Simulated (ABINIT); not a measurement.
# Rhodium (Fm-3m): phonons and their coupling to the electrons, part 3 of 5

How strong is the electron-phonon coupling in Rhodium (Fm-3m)?

ABINIT 10.8.3; DFT PBE, scalar-relativistic, plane waves, PseudoDojo norm-conserving pseudopotentials.

So far. Step 3 (Relaxing the cell and atoms): The volume changes by +3.0 % in this run and stands +3.0 % from the first cell. Step 4 (Self-consistent run for the response): The cell stands at -1.2 GPa: the relaxation ran with a smoothed and higher cutoff, and the difference is a stress of the finite basis. The relaxed cell has a = 3.833 Å (conventional setting).

The database entry behind the starting cell differs from later determinations by our own check (an axis about 0.2 % short against later determinations), so it need not match the best structure at ambient conditions.

**7. Dispersion**

anaddb transforms the dynamical matrices to force constants and back along the path; points of the mesh come back as solved, but for the sum rule and, in polar crystals, the LO-TO term at Γ; the rest is interpolation.

Input file anaddb.abi:

```
ddb_filepath "all_DDB"
output_file "anaddb.abo"
outdata_prefix "anaddb"
ifcflag 1
ngqpt 4 4 4
nqshft 1
q1shft 0.0 0.0 0.0
asr 1
chneut 0
dipdip 0
dipquad 0
quadquad 0
enunit 0
eivec 0
nph1l 62
qph1l 
    0.0 0.0 0.0 1.0
    0.05 0.0 0.05 1.0
    0.1 0.0 0.1 1.0
    0.15 0.0 0.15 1.0
    0.2 0.0 0.2 1.0
    0.25 0.0 0.25 1.0
    0.3 0.0 0.3 1.0
    0.35 0.0 0.35 1.0
    0.4 0.0 0.4 1.0
    0.45 0.0 0.45 1.0
    0.5 0.0 0.5 1.0
    0.5125 0.025 0.5125 1.0
    0.525 0.05 0.525 1.0
    0.5375 0.075 0.5375 1.0
    0.55 0.1 0.55 1.0
    0.5625 0.125 0.5625 1.0
    0.575 0.15 0.575 1.0
    0.5875 0.175 0.5875 1.0
    0.6 0.2 0.6 1.0
    0.6125 0.225 0.6125 1.0
    0.625 0.25 0.625 1.0
    0.375 0.375 0.75 1.0
    0.3375 0.3375 0.675 1.0
    0.3 0.3 0.6 1.0
    0.2625 0.2625 0.525 1.0
    0.225 0.225 0.45 1.0
    0.1875 0.1875 0.375 1.0
    0.15 0.15 0.3 1.0
    0.1125 0.1125 0.225 1.0
    0.075 0.075 0.15 1.0
    0.0375 0.0375 0.075 1.0
    0.0 0.0 0.0 1.0
    0.05 0.05 0.05 1.0
    0.1 0.1 0.1 1.0
    0.15 0.15 0.15 1.0
    0.2 0.2 0.2 1.0
    0.25 0.25 0.25 1.0
    0.3 0.3 0.3 1.0
    0.35 0.35 0.35 1.0
    0.4 0.4 0.4 1.0
    0.45 0.45 0.45 1.0
    0.5 0.5 0.5 1.0
    0.5 0.475 0.525 1.0
    0.5 0.45 0.55 1.0
    0.5 0.425 0.575 1.0
    0.5 0.4 0.6 1.0
    0.5 0.375 0.625 1.0
    0.5 0.35 0.65 1.0
    0.5 0.325 0.675 1.0
    0.5 0.3 0.7 1.0
    0.5 0.275 0.725 1.0
    0.5 0.25 0.75 1.0
    0.5 0.225 0.725 1.0
    0.5 0.2 0.7 1.0
    0.5 0.175 0.675 1.0
    0.5 0.15 0.65 1.0
    0.5 0.125 0.625 1.0
    0.5 0.1 0.6 1.0
    0.5 0.075 0.575 1.0
    0.5 0.05 0.55 1.0
    0.5 0.025 0.525 1.0
    0.5 0.0 0.5 1.0
```

Input file mrgddb.in:

```
all_DDB
merged
8
dfpt_gammao_DDB
dfpt_qo_DS1_DDB
dfpt_qo_DS2_DDB
dfpt_qo_DS3_DDB
dfpt_qo_DS4_DDB
dfpt_qo_DS5_DDB
dfpt_qo_DS6_DDB
dfpt_qo_DS7_DDB
```

Started as:

```console
$ mrgddb < mrgddb.in > mrgddb.log
$ OMP_NUM_THREADS=1 anaddb anaddb.abi > anaddb.log
```

Numbers of over 12 decimals in the logs are rounded to 6 here.

anaddb.abo, the main output file:

```text
[banners, grids, parts of the stress and lines that vanish by symmetry left out]
-outvars_anaddb: echo values of input variables ----------------------

 Flags :
[...]
Phonon wavevector (reduced coordinates) :  0.00000  0.00000  0.00000
 Phonon energies in Hartree :
[...]
Phonon frequencies in cm-1    :
-  0.000000E+00  0.000000E+00  0.000000E+00
[...]
Phonon wavevector (reduced coordinates) :  0.05000  0.00000  0.05000
 Phonon energies in Hartree :
[...]
Phonon frequencies in cm-1    :
-  2.849991E+01  2.849991E+01  5.064224E+01
[...]
Phonon wavevector (reduced coordinates) :  0.10000  0.00000  0.10000
 Phonon energies in Hartree :
[...]
Phonon frequencies in cm-1    :
-  5.658909E+01  5.658909E+01  9.835578E+01
[...]
Phonon wavevector (reduced coordinates) :  0.15000  0.00000  0.15000
 Phonon energies in Hartree :
[...]
Phonon frequencies in cm-1    :
-  8.355073E+01  8.355073E+01  1.404091E+02
[...]
Phonon wavevector (reduced coordinates) :  0.20000  0.00000  0.20000
 Phonon energies in Hartree :
[...]
Phonon frequencies in cm-1    :
-  1.083556E+02  1.083556E+02  1.745685E+02
  Phonon wavevector (reduced coordinates) :  0.25000  0.00000  0.25000
 Phonon energies in Hartree :
[...]
Phonon frequencies in cm-1    :
-  1.299605E+02  1.299605E+02  1.994964E+02
  Phonon wavevector (reduced coordinates) :  0.30000  0.00000  0.30000
 Phonon energies in Hartree :
[...]
Phonon frequencies in cm-1    :
-  1.476543E+02  1.476543E+02  2.151157E+02
  Phonon wavevector (reduced coordinates) :  0.35000  0.00000  0.35000
 Phonon energies in Hartree :
[...]
Phonon frequencies in cm-1    :
-  1.611935E+02  1.611935E+02  2.227496E+02
  Phonon wavevector (reduced coordinates) :  0.40000  0.00000  0.40000
 Phonon energies in Hartree :
[...]
Phonon frequencies in cm-1    :
-  1.706718E+02  1.706718E+02  2.248842E+02
  Phonon wavevector (reduced coordinates) :  0.45000  0.00000  0.45000
 Phonon energies in Hartree :
[...]
Phonon frequencies in cm-1    :
-  1.762770E+02  1.762770E+02  2.244963E+02
  Phonon wavevector (reduced coordinates) :  0.50000  0.00000  0.50000
 Phonon energies in Hartree :
[...]
Phonon frequencies in cm-1    :
-  1.781332E+02  1.781332E+02  2.240466E+02
  Phonon wavevector (reduced coordinates) :  0.51250  0.02500  0.51250
 Phonon energies in Hartree :
[...]
Phonon frequencies in cm-1    :
-  1.780039E+02  1.782837E+02  2.238288E+02
  Phonon wavevector (reduced coordinates) :  0.52500  0.05000  0.52500
 Phonon energies in Hartree :
[...]
Phonon frequencies in cm-1    :
-  1.776178E+02  1.787351E+02  2.231793E+02
  Phonon wavevector (reduced coordinates) :  0.53750  0.07500  0.53750
 Phonon energies in Hartree :
[...]
Phonon frequencies in cm-1    :
-  1.769797E+02  1.794866E+02  2.221091E+02
[...]
Phonon wavevector (reduced coordinates) :  0.50000  0.17500  0.67500
 Phonon energies in Hartree :
[...]
Phonon frequencies in cm-1    :
-  1.772603E+02  1.850117E+02  2.065330E+02
  Phonon wavevector (reduced coordinates) :  0.50000  0.15000  0.65000
 Phonon energies in Hartree :
[...]
Phonon frequencies in cm-1    :
-  1.773526E+02  1.827937E+02  2.105079E+02
  Phonon wavevector (reduced coordinates) :  0.50000  0.12500  0.62500
 Phonon energies in Hartree :
[...]
Phonon frequencies in cm-1    :
-  1.774853E+02  1.810835E+02  2.142215E+02
  Phonon wavevector (reduced coordinates) :  0.50000  0.10000  0.60000
 Phonon energies in Hartree :
[...]
Phonon frequencies in cm-1    :
-  1.776499E+02  1.798433E+02  2.175227E+02
  Phonon wavevector (reduced coordinates) :  0.50000  0.07500  0.57500
 Phonon energies in Hartree :
[...]
Phonon frequencies in cm-1    :
-  1.778258E+02  1.790060E+02  2.202683E+02
  Phonon wavevector (reduced coordinates) :  0.50000  0.05000  0.55000
 Phonon energies in Hartree :
[...]
Phonon frequencies in cm-1    :
-  1.779837E+02  1.784899E+02  2.223314E+02
  Phonon wavevector (reduced coordinates) :  0.50000  0.02500  0.52500
 Phonon energies in Hartree :
[...]
Phonon frequencies in cm-1    :
-  1.780937E+02  1.782173E+02  2.236123E+02
  Phonon wavevector (reduced coordinates) :  0.50000  0.00000  0.50000
 Phonon energies in Hartree :
[...]
Phonon frequencies in cm-1    :
-  1.781332E+02  1.781332E+02  2.240466E+02
-
```

The job ended after 0.52 s (1 thread of Arm Neoverse V1, shared host).

This step gave:

```yaml
lowest_frequency_on_the_path: 0 cm⁻¹
```

Anaddb. The phonon branches at the labelled points (cm⁻¹):

```csv
point,branch 1,branch 2,branch 3
Γ,0,0,0
halfway,130,130,200
X,178,178,224
halfway,175,182,219
U,166,193,205
jump to K,166,193,205
halfway,110,133,205
Γ,0,0,0
halfway,95,95,190
L,134,134,233
halfway,152,170,217
W,177,194,194
halfway,178,181,214
X,178,178,224
```

The phonon branches as a text plot (rows in cm⁻¹):

```
    228 |         ****                         ******           *
    218 |       **    ***    ***              *      **       **
    209 |                ** *   *            *         **   **
    199 |      *           *                             ***
    189 |               ****                *           ** **
    180 |           ****    *    *                     * ********
    170 |    **   **    ***  **                       *
    160 |        *         *               *         * **
    150 |       *           *  *  **                ***
    141 |   *                **                    **
    131 |      *                *         *    ****
    121 |                      *              *
    112 |    **                 **  *        *
    102 |  *
     92 |                        *       *  *
     82 |   *                     **       *
     73 |                         **
     63 |                           *     *
     53 | **                         *
     44 |                           *   **
     34 |                            *
     24 | *                          *  *
     15 |
      5 |*                            **
         Γ           X  U|K            Γ         L        W     X
```

All branches are real along the path.

**8. Density of states**

Sums over the zone need many more wavevectors than were solved, so the interpolation is sampled on a dense mesh.

Input file anaddb.abi:

```
ddb_filepath "all_DDB"
output_file "anaddb.abo"
outdata_prefix "anaddb"
ifcflag 1
ngqpt 4 4 4
nqshft 1
q1shft 0.0 0.0 0.0
asr 1
chneut 0
dipdip 0
dipquad 0
quadquad 0
prtdos 2
ng2qpt 20 20 20
dosdeltae 4.5563e-06
ntemper 11
temperinc 100.0
tempermin 0.0
```

Started as:

```console
$ OMP_NUM_THREADS=1 anaddb anaddb.abi > anaddb.log
```

anaddb.abo, the main output file:

```text
[banners, grids, parts of the stress and lines that vanish by symmetry left out]
-outvars_anaddb: echo values of input variables ----------------------

 Flags :
     ifcflag         1
 Miscellaneous information :
         asr         1
      chneut         0
 Interatomic Force Constants Inputs :
      dipdip         0
     dipquad         0
    quadquad         0
      ifcana         0
      ifcout         0
 Description of grid 1 :
        brav         1
       ngqpt         4         4         4
      nqshft         1
      q1shft
                     0.00000000E+00  0.00000000E+00  0.00000000E+00
 Phonon DOS information :
   dosdeltae  4.55630000E-06
    dossmear  4.55633525E-06
 Description of grid 2 (Fourier interp. or BZ sampling):
      ng2qpt        20        20        20
      ngrids         4
      q2shft         0.00000000E+00  0.00000000E+00  0.00000000E+00

================================================================================

 read the DDB information and perform some checks

  ==== Info on the Cryst% object ====
 Real(R)+Recip(G) space primitive vectors, cartesian coordinates (Bohr,Bohr^-1):
 R(1)=  0.0000000  3.6219852  3.6219852  G(1)= -0.1380458  0.1380458  0.1380458
 R(2)=  3.6219852  0.0000000  3.6219852  G(2)=  0.1380458 -0.1380458  0.1380458
 R(3)=  3.6219852  3.6219852  0.0000000  G(3)=  0.1380458  0.1380458 -0.1380458
 Unit cell volume ucvol=  9.5032035E+01 bohr^3
 Angles (23,13,12)=  6.00000000E+01  6.00000000E+01  6.00000000E+01 degrees
 Time-reversal symmetry is present
 Reduced atomic positions [iatom, xred, symbol]:
    1)    0.0000000  0.0000000  0.0000000  Rh

 DDB file with 8 blocks has been read.

================================================================================

 Calculation of the interatomic forces

       Homogeneous q point set in the B.Z.
 Grid q points  :       64
  1)   0.00000000E+00  0.00000000E+00  0.00000000E+00
  2)   2.50000000E-01  0.00000000E+00  0.00000000E+00
  3)   5.00000000E-01  0.00000000E+00  0.00000000E+00
  4)  -2.50000000E-01  0.00000000E+00  0.00000000E+00
  5)   0.00000000E+00  2.50000000E-01  0.00000000E+00
  6)   2.50000000E-01  2.50000000E-01  0.00000000E+00
  7)   5.00000000E-01  2.50000000E-01  0.00000000E+00
  8)  -2.50000000E-01  2.50000000E-01  0.00000000E+00
  9)   0.00000000E+00  5.00000000E-01  0.00000000E+00
 10)   2.50000000E-01  5.00000000E-01  0.00000000E+00
 11)   5.00000000E-01  5.00000000E-01  0.00000000E+00
 12)  -2.50000000E-01  5.00000000E-01  0.00000000E+00
 13)   0.00000000E+00 -2.50000000E-01  0.00000000E+00
 14)   2.50000000E-01 -2.50000000E-01  0.00000000E+00
[...]
58)   2.50000000E-01  5.00000000E-01 -2.50000000E-01
 59)   5.00000000E-01  5.00000000E-01 -2.50000000E-01
 60)  -2.50000000E-01  5.00000000E-01 -2.50000000E-01
 61)   0.00000000E+00 -2.50000000E-01 -2.50000000E-01
 62)   2.50000000E-01 -2.50000000E-01 -2.50000000E-01
 63)   5.00000000E-01 -2.50000000E-01 -2.50000000E-01
 64)  -2.50000000E-01 -2.50000000E-01 -2.50000000E-01

 The interatomic forces have been obtained

================================================================================

 Calculation of phonon density of states

 Average speed of sound partial sums:     0.1709319946E-02 (at units)
-                                   =           3.7395 [km/s]

 Debye frequency from partial sums:     0.1459991569E-02 (Ha)
-                                 =     0.9606283054E+01 (THz)
-Debye temperature from partial sums:     0.4610288741E+03 (K)

 Average speed of sound:     0.1805640212E-02 (at units)
-                      =           3.9502 [km/s]

 Debye frequency from DOS:     0.1542262168E-02 (Ha)
-                        =     0.1014759759E+02 (THz)
-Debye temperature from DOS:     0.4870078744E+03 (K)

-
```

Wall time 0.68 s (1 thread).

This step gave:

* share of modes beyond 3i cm⁻¹ on the dense interpolated mesh: 0
* zero-point energy per atom: 31.29 meV
* heat capacity at 300 K: 23.57 J/(mol atoms K)
* vibrational entropy at 300 K: 31.82 J/(mol atoms K)

The phonon density of states has structure finer than the step of the table below, so its rows give means over 10 cm⁻¹, whole bins alone (the curve runs from -30 to 263 cm⁻¹). Peaks (cm⁻¹: height): 175.0: 0.0348, 218.0: 0.0608.

Tetrahedra. The phonon density of states by wavenumber; means over each step:

wavenumber (cm⁻¹), phonon density of states (1/cm⁻¹/cell) and a bar:
```
        0     0.0000 
       10     0.0000 
       20     0.0001 
       30     0.0003 
       40     0.0006 
       50     0.0010 #
       60     0.0015 #
       70     0.0021 #
       80     0.0030 ##
       90     0.0041 ###
      100     0.0057 ####
      110     0.0079 #####
      120     0.0112 ########
      130     0.0179 ############
      140     0.0258 ##################
      150     0.0283 ####################
      160     0.0308 #####################
      170     0.0330 #######################
      180     0.0239 #################
      190     0.0134 #########
      200     0.0100 #######
      210     0.0308 #####################
      220     0.0430 ##############################
      230     0.0055 ####
      240     0.0000
```

Harmonic thermodynamic functions per atom, summed over the density of states scaled to three modes an atom; melting is ignored. Thermodynamic functions:

```csv
T (K),F_vib (meV/atom),S (J/mol-atom/K),C_V (J/mol-atom/K)
0,31.29,0,0
50,31.07,1.863,5.516
100,28.3,9.171,15.63
200,11.45,22.54,22
300,-16.99,31.82,23.57
400,-53.69,38.69,24.16
500,-96.7,44.11,24.44
600,-144.8,48.58,24.59
700,-197.2,52.38,24.68
800,-253.2,55.68,24.74
900,-312.5,58.6,24.79
1000,-374.6,61.21,24.82
```

At 300 K the heat capacity has reached 95 % of the Dulong-Petit value.

**9. Levels on a dense mesh**

The coupling is a sum over pairs of states at the Fermi level and needs a much denser mesh than the density does.

Input file nscf.abi:

```
# bands on a dense mesh
iscf -2
getden_filepath "gso_DEN"
tolwfr 1.0d-16
nbdbuf 2
prtwf 1

# basis, mesh and filling
ecut 40.0
ngkpt 36 36 36
nshiftk 1
shiftk 0.0 0.0 0.0
istwfk *1
occopt 7
tsmear 0.01
nband 15
nstep 100
diemac 1000000.0
prtebands 0
prtgsr 0

# cell and atoms
acell 5.12226066 5.12226066 5.12226066
rprim 
    0.0 0.7071067812 0.7071067812
    0.7071067812 0.0 0.7071067812
    0.7071067812 0.7071067812 0.0
ntypat 1
znucl 45
natom 1
typat 1
xred 
    0.0 0.0 0.0
pp_dirpath "./pseudo"
pseudos "Rh.upf"
```

Started as:

```console
$ OMP_NUM_THREADS=1 mpirun -n 4 abinit nscf.abi > nscf.log
```

nscf.abo, the main output file:

```text
[banners, grids, parts of the stress and lines that vanish by symmetry left out]
- input  file    -> nscf.abi
- output file    -> nscf.abo
- root for input  files -> nscfi
[...]
Symmetries : space group Fm -3 m (#225); Bravais cF (face-center cubic)
[...]
mpw =        1177          nfft =       27000          nkpt =        1240
[...]
== DATASET  1 ==================================================================
[...]
cutoff_energies: {ecut:  40.0, pawecutdg:  -1.0, }
[...]
-outvars: echo values of variables after computation
            acell      5.1222606600E+00  5.1222606600E+00  5.1222606600E+00 Bohr
================================================================================
```

Run time: 2 min. Hardware: 4 MPI ranks.

(Continued in part 4 of 5.)

[Host names and launcher messages were left out of these logs when they were recorded.]

[Logs are printed without paths, hosts, clocks, repeated set-up lines and the standing remarks that a program may print on its own settings, such as how far it seeks lower states.]

[Hosts, paths, dates, database ids (printed as entryN), source tags and the programs' standing remarks are cut or masked in the printed files.]
